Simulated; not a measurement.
# Optical spectrum of TiI2 (model structure), level by level, part 2 of 2

Settings are changed, step by step, from a base run on TiI2 (model structure). The cell was made here by substitution or stacking, whether or not such a phase is known.

DFT, PBE, plane-wave PAW, default files, scalar-relativistic, independent-particle optical response without local fields.

So far. Step 4 (Line width, 0.3 eV): The strongest peak goes from 9.31 to 9.27 eV, at about the same cost. Step 6 (Coarser mesh, 9×9×1): The strongest peak stays at 9.31 eV, in 46 % of the base run's time.

### Step 7. Sum at the mesh points, 18×18×1

Without k·p interpolation the sum runs over the mesh points alone, as most programs do it; it is cheaper and noisier.

input.yaml reads:

```yaml
crystal:
  lattice:
    - [3.8529192604, 0.0, 0.0]
    - [-1.9264596302, 3.3367259583, 0.0]
    - [0.0, 0.0, 18.53]
  atoms:
    - { symbol: I, position: [0.0, 0.0, 0.5951351684] }
    - { symbol: I, position: [0.6666666667, 0.3333333333, 0.4048648316] }
    - { symbol: Ti, position: [0.3333333333, 0.6666666667, 0.5] }
kpoints:
  mp_grid: { grid: [11, 11, 1] }
scf:
  occupations: { method: fermi_dirac, width: 0.05 }
hamiltonian:
  xc: pbe
  pseudopotentials: { kind: paw }
output:
  optics:
    e_range: [0, 20]
    de: 0.05
    sigma: 0.05
    drude_damping: 0.1
    nscf_kmesh: { grid: [18, 18, 1] }
    kdotp_interpolation: "off"
    bands: { spectra_wanted_up_to: 20 }
```

Started as:

```console
dft run input.yaml --threads 4 --pin off --max-ram 8192MiB --backend cpu --events-out ev --progress --plain --runs-dir out
```

Numbers of over 12 decimals in the logs are rounded to 6 here.

Output:

```text
[...]
Crystal: 3 atoms, lattice volume = 238.224 Å³
Basis set: ecut = 420 eV, 4669 PW (Γ)
Bands: 28, of which v1, the nominal top of the filled ones, is band 23 counted from 1 (22 counted from 0)
[...]
k-points: 16 of 121
[...]
SCF 1 converged in 10 iterations: F = -17527.310954 eV  dr2 = 3.03e-12
[...]
SCF converged after 10 iterations
Free energy (F): -17527.310954 eV
[...]
Fermi energy:    1.569496 eV
[...]
(head of the table of spectra)
# intraband_term = drude
# n_periodic_directions = 2
[...]
# eps1_interband_at_0_completed(xx yy zz) = 560.253753 560.253753 3.027088
# k_sum = mesh_points (output.optics.kdotp_interpolation: off)
# f_sum_interband_n_eff(xx yy zz) = 34.022588 34.022588 34.601305
# f_sum_interband_n_eff_momentum_only(xx yy zz) = 17.962786 17.962786 18.550218
# fermi_ev = 1.574379
# fermi_mp_grid = 18 18 1
# fermi_mp_shift = 0 0 0
# occupation_method = fermi_dirac
# smearing_width_ev = 5e-2
# intraband_participation_number = 80.568074 of 324 mesh points
# intraband_mesh_spread = 0.914638
# drude_damping_ev = 1e-1
[...]
# drude_plasma_energy_ev(xx yy zz) = 2.102941 2.102941 0.000000
# intraband_mesh_error_estimate(xx yy zz lowest highest) = -0.054196 -0.054196 none -0.054196 -0.054196
# f_sum_intraband_n_eff(xx yy zz) = 0.764056 0.764056 0.000000
# f_sum_n_eff(xx yy zz) = 34.786656 34.786656 34.601305 of n_electrons = 46.000000
```

It took 15 s on 4 threads of Intel Xeon Platinum 8488C (Sapphire Rapids), shared host; peak memory 1.3 GiB; 57 s of CPU time.

Read-outs, printed or worked out from the files:

```
spectra valid up to    : 27.49 eV
electrons in the f-sum : 34.79
```

The sum runs over mesh points 0.10 Å⁻¹ apart with no interpolation, so peaks are partly noise of the mesh, and the Drude plasma energy, a sum over the Fermi surface, isn't converged.

The absorbance of the free sheet has structure finer than the step of the table below, so its rows give means over 1 eV, whole bins alone (the curve runs from 0.3 to 20 eV). Peaks (eV: height): base run 4.5: 16.3, 4.7: 16.6, 6.2: 11.7, 8.0: 18.8, 9.3: 22.4, 10.1: 15.7, 10.8: 12.8; sum at the mesh points, 18×18×1 4.7: 16.1, 7.0: 23.6, 7.5: 20.0, 8.0: 22.9, 8.2: 19.7, 8.7: 17.0, 9.3: 21.3.

The runs together. The absorbance of the free sheet by photon energy; means over each step:

```csv
photon energy (eV),base run (%),"sum at the mesh points, 18×18×1 (%)"
1,1.29,1.26
2,0.734,0.739
3,0.786,0.761
4,6.51,6.53
5,11.9,11.8
6,8.51,8.60
7,12.9,12.5
8,14.8,14.7
9,15.1,15.1
10,11.8,12.0
11,9.49,9.57
12,6.61,6.55
13,4.89,4.87
14,3.80,3.78
15,3.90,3.87
16,2.75,2.71
17,2.19,2.23
18,1.85,1.87
19,1.62,1.60
```

### Step 8. Functional PBEsol

The cell stays as it is, so only the potential changes with the functional.

This step: DFT, PBEsol, plane-wave PAW, default files, scalar-relativistic, independent-particle optical response without local fields.

Changes to input.yaml since step 7:

```diff
@@ -14,3 +14,3 @@
 hamiltonian:
-  xc: pbe
+  xc: pbesol
   pseudopotentials: { kind: paw }
@@ -23,3 +23,2 @@
     nscf_kmesh: { grid: [18, 18, 1] }
-    kdotp_interpolation: "off"
     bands: { spectra_wanted_up_to: 20 }
```

Output:

```text
[...]
Crystal: 3 atoms, lattice volume = 238.224 Å³
Basis set: ecut = 420 eV, 4669 PW (Γ)
Bands: 28, of which v1, the nominal top of the filled ones, is band 23 counted from 1 (22 counted from 0)
[...]
k-points: 16 of 121
[...]
SCF 1 converged in 10 iterations: F = -17340.377783 eV  dr2 = 3.34e-12
[...]
SCF converged after 10 iterations
Free energy (F): -17340.377783 eV
[...]
Fermi energy:    1.494446 eV
[...]
(head of the table of spectra)
# intraband_term = drude
# n_periodic_directions = 2
[...]
# eps1_interband_at_0_completed(xx yy zz) = 185.575577 185.575577 3.038258
# k_sum = mesh_cells
# eps2_relative_error = 0.0014
# drude_weight_relative_error = 0.0039
# eps1_interband_at_0_relative_error = 0.0082
# f_sum_interband_n_eff(xx yy zz) = 34.024578 34.024578 34.738190
# f_sum_interband_n_eff_momentum_only(xx yy zz) = 17.894438 17.894438 18.596224
# fermi_ev = 1.499604
# fermi_mp_grid = 18 18 1
# fermi_mp_shift = 0 0 0
# occupation_method = fermi_dirac
# smearing_width_ev = 5e-2
# drude_damping_ev = 1e-1
[...]
# drude_plasma_energy_ev(xx yy zz) = 2.190383 2.190383 0.000000
# f_sum_intraband_n_eff(xx yy zz) = 0.828918 0.828918 0.000000
# f_sum_n_eff(xx yy zz) = 34.853495 34.853495 34.738190 of n_electrons = 46.000000
```

It took 47 s on 4 threads; peak memory 1.8 GiB.

Read-outs, printed or worked out from the files:

```
strongest absorbance peak                           : 9.268 eV
peak absorbance                                     : 21.84 %
spectra valid up to                                 : 27.43 eV
program's estimate of the k-sum error in Im epsilon : 0.14 %
electrons in the f-sum                              : 34.85
```

The absorbance of the free sheet has structure finer than the step of the table below, so its rows give means over 1 eV, whole bins alone (the curve runs from 0.3 to 20 eV). Peaks (eV: height): base run 4.5: 16.3, 4.7: 16.6, 6.2: 11.7, 8.0: 18.8, 9.3: 22.4, 10.1: 15.7, 10.8: 12.8; functional PBEsol 4.5: 15.9, 4.7: 16.9, 6.2: 11.9, 7.9: 16.8, 9.2: 21.5, 10.0: 14.5, 10.5: 12.5.

The runs together. Table of absorbance of the free sheet by photon energy; means over each step:

```csv
photon energy (eV),base run (%),functional PBEsol (%)
1,1.29,1.33
2,0.734,0.756
3,0.786,0.867
4,6.51,6.92
5,11.9,11.9
6,8.51,8.79
7,12.9,13.4
8,14.8,14.6
9,15.1,15.0
10,11.8,11.6
11,9.49,9.21
12,6.61,6.50
13,4.89,4.78
14,3.80,3.71
15,3.90,3.82
16,2.75,2.71
17,2.19,2.15
18,1.85,1.86
19,1.62,1.61
```

The strongest peak goes from 9.31 to 9.27 eV, at about the same cost.

### Step 9. What came out

- strongest absorbance peak: 9.31 eV
- peak absorbance: 22.4 %

What this shows: In the base run the highest peak of the absorbance, the carriers’ rise at the lowest energies apart, is 22.4 % of normally incident light, at 9.31 eV (E ∥ x, up to 20 eV). The carriers' damping of 0.1 eV is typed, not computed; it shapes the response at the lowest energies. The run has no spin polarisation; magnetic order or correlation, untested here, could change the spectrum. Spin-orbit coupling is left out although heavy atoms are present. In the base run the cell is 18.5 Å high, and the in-plane polarisability is (ε − 1) times that height over 4π; a run in another cell uses its own height. The Fermi-Dirac width of 0.05 eV acts as an electron temperature of 580 K in the carriers' term.

[Logs are printed without paths, hosts, clocks, repeated set-up lines and the standing remarks that a program may print on its own settings, such as how far it seeks lower states.]

[Hosts, paths, dates, database ids (printed as entryN), source tags and the programs' standing remarks are cut or masked in the printed files.]
